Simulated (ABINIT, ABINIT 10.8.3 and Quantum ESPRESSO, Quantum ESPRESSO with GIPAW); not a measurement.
# NMR shieldings of K2S in space group Fm-3m by two methods

Aim: the absolute shielding of each site of K2S in space group Fm-3m by linear response (GIPAW) and by the converse method, at several levels, with their costs.

Main program and level: ABINIT 10.8.3 and Quantum ESPRESSO with GIPAW; DFT, plane-wave PAW; levels as the steps name them.

### Step 1. The structure

Symmetry: Fm-3m, No. 225, cubic system. Conventional cell: a = 7.391 Å, b = 7.391 Å, c = 7.391 Å, α = 90.00°, β = 90.00°, γ = 90.00°. K has 4 S at 3.20 Å nearest. S has 8 K at 3.20 Å nearest. Farther neighbours and most contacts between anions are not listed.

Structure file:

```cif
data_structure
_symmetry_space_group_name_H-M 'P 1'
_symmetry_Int_Tables_number 1
_cell_length_a 5.2262
_cell_length_b 5.2262
_cell_length_c 5.2262
_cell_angle_alpha 60.000
_cell_angle_beta 60.000
_cell_angle_gamma 60.000
_cell_volume 100.94
loop_
_atom_site_label
_atom_site_type_symbol
_atom_site_fract_x
_atom_site_fract_y
_atom_site_fract_z
_atom_site_occupancy
K1 K 0.75000 0.75000 0.75000 1
K2 K 0.25000 0.25000 0.25000 1
S3 S 0.00000 0.00000 0.00000 1
```

### Step 2. GIPAW: ground state

The first road is linear response to a uniform field, which keeps the symmetry and yields every site at once.

A patched development version of Quantum ESPRESSO; PAW files made with ld1.x from the pslibrary 1.0.0 recipes.

The input, scf.in:

```
&control
  calculation = 'scf'
  prefix = 'x'
  outdir = './tmp/'
  pseudo_dir = './'
/
&system
  ibrav = 0
  nat = 3
  ntyp = 2
  ecutwfc = 55
  ecutrho = 330
  nbnd = 14
/
&electrons
  conv_thr = 1.0d-10
  mixing_beta = 0.7
  electron_maxstep = 100
/
ATOMIC_SPECIES
  K 39.098 K.pbe-spn-kjpaw_psl.1.0.0-gipaw.UPF
  S 32.060 S.pbe-n-kjpaw_psl.1.0.0-gipaw.UPF
CELL_PARAMETERS angstrom
  0.00000000 3.69550000 3.69550000
  3.69550000 0.00000000 3.69550000
  3.69550000 3.69550000 0.00000000
ATOMIC_POSITIONS crystal
  K 0.75000000 0.75000000 0.75000000
  K 0.25000000 0.25000000 0.25000000
  S 0.00000000 0.00000000 0.00000000
K_POINTS automatic
  6 6 6 0 0 0
```

Command:

```console
$ mpirun -np 8 pw.x -nk 8 -in scf.in > scf.out
```

Numbers of over 12 decimals in the logs are rounded to 6 here.

The log of the run:

```text
using ibrav=0 with symmetry is DISCOURAGED, use correct ibrav instead

     bravais-lattice index     =            0
     lattice parameter (alat)  =       9.8761  a.u.
     unit-cell volume          =     681.1554 (a.u.)^3
     number of atoms/cell      =            3
     number of atomic types    =            2
     number of electrons       =        24.00
     number of Kohn-Sham states=           14
     kinetic-energy cutoff     =      55.0000  Ry
     charge density cutoff     =     330.0000  Ry
     scf convergence threshold =      1.0E-10
     mixing beta               =       0.7000
     number of iterations used =            8  plain     mixing
     Exchange-correlation= SLA-PW-PBX-PBC
                           (   1   4   3   4   0   0   0)
[...]
K                 9.00    39.09800     K ( 1.00)
     S                 6.00    32.06000     S ( 1.00)

     48 Sym. Ops., with inversion, found
[...]
number of k points=    16
[...]
Dense  grid:    69041 G-vectors     FFT dimensions: (  60,  60,  60)

     Smooth grid:    37461 G-vectors     FFT dimensions: (  48,  48,  48)

     Initial potential from superposition of free atoms

     starting charge      23.9623, renormalised to      24.0000
     Starting wfcs are   20 randomized atomic wfcs

     Self-consistent Calculation

     iteration #  1     ecut=    55.00 Ry     beta= 0.70
     Davidson diagonalization with overlap
     ethr =  1.00E-02,  avg # of iterations =  4.6

     total energy              =    -292.37226326 Ry
     estimated scf accuracy    <       0.36752871 Ry

     iteration #  2     ecut=    55.00 Ry     beta= 0.70
     Davidson diagonalization with overlap
     ethr =  1.53E-03,  avg # of iterations =  3.7

     total energy              =    -292.46960550 Ry
     estimated scf accuracy    <       0.36375594 Ry

     iteration #  3     ecut=    55.00 Ry     beta= 0.70
     Davidson diagonalization with overlap
     ethr =  1.52E-03,  avg # of iterations =  2.0

     total energy              =    -292.54458757 Ry
     estimated scf accuracy    <       0.00293613 Ry

[...]
total energy              =    -292.54601695 Ry
[...]
iteration # 13     ecut=    55.00 Ry     beta= 0.70
     Davidson diagonalization with overlap
     ethr =  5.22E-12,  avg # of iterations =  2.0

     total energy              =    -292.54601695 Ry
     estimated scf accuracy    <          2.7E-10 Ry

     iteration # 14     ecut=    55.00 Ry     beta= 0.70
     Davidson diagonalization with overlap
     ethr =  1.13E-12,  avg # of iterations =  2.2

     The highest empty levels of an scf can be off by 1 eV or more

     End of self-consistent calculation
     [one-electron energies left out]

     highest occupied, lowest unoccupied level (ev):     2.7058    5.1017

!    total energy              =    -292.54601695 Ry
     total all-electron energy =     -3207.124550 Ry
     estimated scf accuracy    <          4.1E-13 Ry

     The total energy is the sum of the following terms:
     one-electron contribution =     -51.69689957 Ry
     hartree contribution      =      33.88875883 Ry
     xc contribution           =     -27.73735697 Ry
     ewald contribution        =     -90.03799442 Ry
     one-center paw contrib.   =    -156.96252482 Ry

     convergence has been achieved in  14 iterations
[...]
JOB DONE.
```

Wall time 15 s (8 MPI ranks of Arm Neoverse N1, shared host); peak memory 0.94 GiB; 2 min of CPU time.

### Step 3. GIPAW: response

The input, nmr.in:

```
&inputgipaw
  job = 'nmr'
  prefix = 'x'
  tmp_dir = './tmp/'
  restart_mode = 'from_scratch'
  verbosity = 'low'
  q_gipaw = 0.01
  spline_ps = .true.
  conv_threshold = 1.0d-11
  use_nmr_macroscopic_shape = .false.
  pawproj(1) = .true.
  pawproj(2) = .true.
/
```

Command:

```console
$ mpirun -np 8 gipaw.x -in nmr.in > nmr.out
```

The log of the run:

```text
[banner, memory and clock lines left out]
[a note of our patched build left out]

     Parallelizing q-star over 1 images

     IMPORTANT: XC functional enforced from input :
     Exchange-correlation= PBE
                           (   1   4   3   4   0   0   0)
     Any further DFT definition will be discarded
     Please, verify this is what you really want

[...]
projs nearly linearly dependent: l=0  n1,n2= 1, 2  s=  0.99585241
[...]
alpha_pv=     58.4148 eV

     spline_ps is .false., expect some extrapolation errors

     q-space interpolation up to    66.00 Rydberg

     GIPAW job: nmr
     NMR macroscopic correction: no
[...]
Computing the magnetic susceptibility     isolve=0    ethr=  0.1000E-10
     Starting from scratch
     k-point #    1 of    16      pool #  1    cpu time:       1.1
[...]
ATTENTION: ik=   3  ibnd= 14  eigenvalues differ too much!
         8.6603      8.3832
     ATTENTION: ik=   3  ibnd= 14  eigenvalues differ too much!
         8.6603      8.3725
     ATTENTION: ik=   3  ibnd= 14  eigenvalues differ too much!
         8.6603      8.3641
     ATTENTION: ik=   3  ibnd= 14  eigenvalues differ too much!
         8.6603      8.3725
     ATTENTION: ik=   3  ibnd= 14  eigenvalues differ too much!
         8.6603      8.3641
     ATTENTION: ik=   3  ibnd= 14  eigenvalues differ too much!
         8.6603      8.3641
     ATTENTION: ik=   3  ibnd= 14  eigenvalues differ too much!
         8.6603      8.3725
[...]
End of magnetic susceptibility calculation

     f-sum rule (1st term):
           -25.8773         -0.0000         -0.0000
             0.0000        -25.8773         -0.0000
            -0.0000         -0.0000        -25.8773

     f-sum rule (2nd term):
            -0.2816          0.0000          0.0000
             0.0000         -0.2816          0.0000
             0.0000          0.0000         -0.2816

     f-sum rule (should be   -26.1566):
           -26.1589         -0.0000         -0.0000
             0.0000        -26.1589         -0.0000
            -0.0000         -0.0000        -26.1589

[... susceptibilities left out ...]
     Contributions to the NMR chemical shifts: -------------------------------

     Macroscopic shape contribution in ppm:                    0.00
             0.0000          0.0000          0.0000
             0.0000          0.0000          0.0000
             0.0000          0.0000          0.0000

     Core contribution in ppm:

     Atom  1  K   pos: (  1.060660  1.060660  1.060660)  core sigma:        1193.41
     Atom  2  K   pos: (  0.353553  0.353553  0.353553)  core sigma:        1193.41
     Atom  3  S   pos: (  0.000000  0.000000  0.000000)  core sigma:         979.79

     Bare contribution in ppm:

     Atom  1  K   pos: (  1.060660  1.060660  1.060660)  bare sigma:         104.40
[...]
Atom  2  K   pos: (  0.353553  0.353553  0.353553)  bare sigma:         104.40
[...]
Atom  3  S   pos: (  0.000000  0.000000  0.000000)  bare sigma:          38.70
[...]
Diamagnetic contribution in ppm:

     Atom  1  K   pos: (  1.060660  1.060660  1.060660)  dia sigma:          -4.15
[...]
Atom  2  K   pos: (  0.353553  0.353553  0.353553)  dia sigma:          -4.15
[...]
Atom  3  S   pos: (  0.000000  0.000000  0.000000)  dia sigma:          -5.40
[...]
Paramagnetic contribution in ppm:

     Atom  1  K   pos: (  1.060660  1.060660  1.060660)  para sigma:        -358.35
[...]
Atom  2  K   pos: (  0.353553  0.353553  0.353553)  para sigma:        -358.35
[...]
Atom  3  S   pos: (  0.000000  0.000000  0.000000)  para sigma:        -563.77
[...]
Paramagnetic US occ-occ contribution in ppm:

     Atom  1  K   pos: (  1.060660  1.060660  1.060660)  para_oo sigma:          -0.59
[...]
Atom  2  K   pos: (  0.353553  0.353553  0.353553)  para_oo sigma:          -0.59
[...]
Atom  3  S   pos: (  0.000000  0.000000  0.000000)  para_oo sigma:           1.26
[...]
Paramagnetic US L_R Q_R contribution in ppm:

     Atom  1  K   pos: (  1.060660  1.060660  1.060660)  para_lq sigma:         114.32
[...]
Atom  2  K   pos: (  0.353553  0.353553  0.353553)  para_lq sigma:         114.32
[...]
Atom  3  S   pos: (  0.000000  0.000000  0.000000)  para_lq sigma:         123.85
[...]
Total NMR chemical shifts in ppm: ---------------------------------------
     (adopting the Simpson convention for anisotropy and asymmetry)-----------

     Atom  1  K   pos: (  1.060660  1.060660  1.060660)  Total sigma:        1049.04
[...]
K       1    anisotropy:      0.00    eta:    0.0000
[...]
Atom  2  K   pos: (  0.353553  0.353553  0.353553)  Total sigma:        1049.04
[...]
Atom  3  S   pos: (  0.000000  0.000000  0.000000)  Total sigma:         574.43
[...]
S       3    anisotropy:     -0.00    eta:    0.0000
[...]
```

Elapsed: 1.7 min, on 8 MPI ranks; peak memory 0.68 GiB.

[end of part 1 of 2]

[Banner, clock, file and dataset-listing lines were taken out of the logs.]

[Logs are printed without paths, hosts, clocks, repeated set-up lines and the standing remarks that a program may print on its own settings, such as how far it seeks lower states.]

[Hosts, paths, dates, database ids (printed as entryN), source tags and the programs' standing remarks are cut or masked in the printed files.]

[This study's Quantum ESPRESSO runs used a patched development version (8.0dev).]
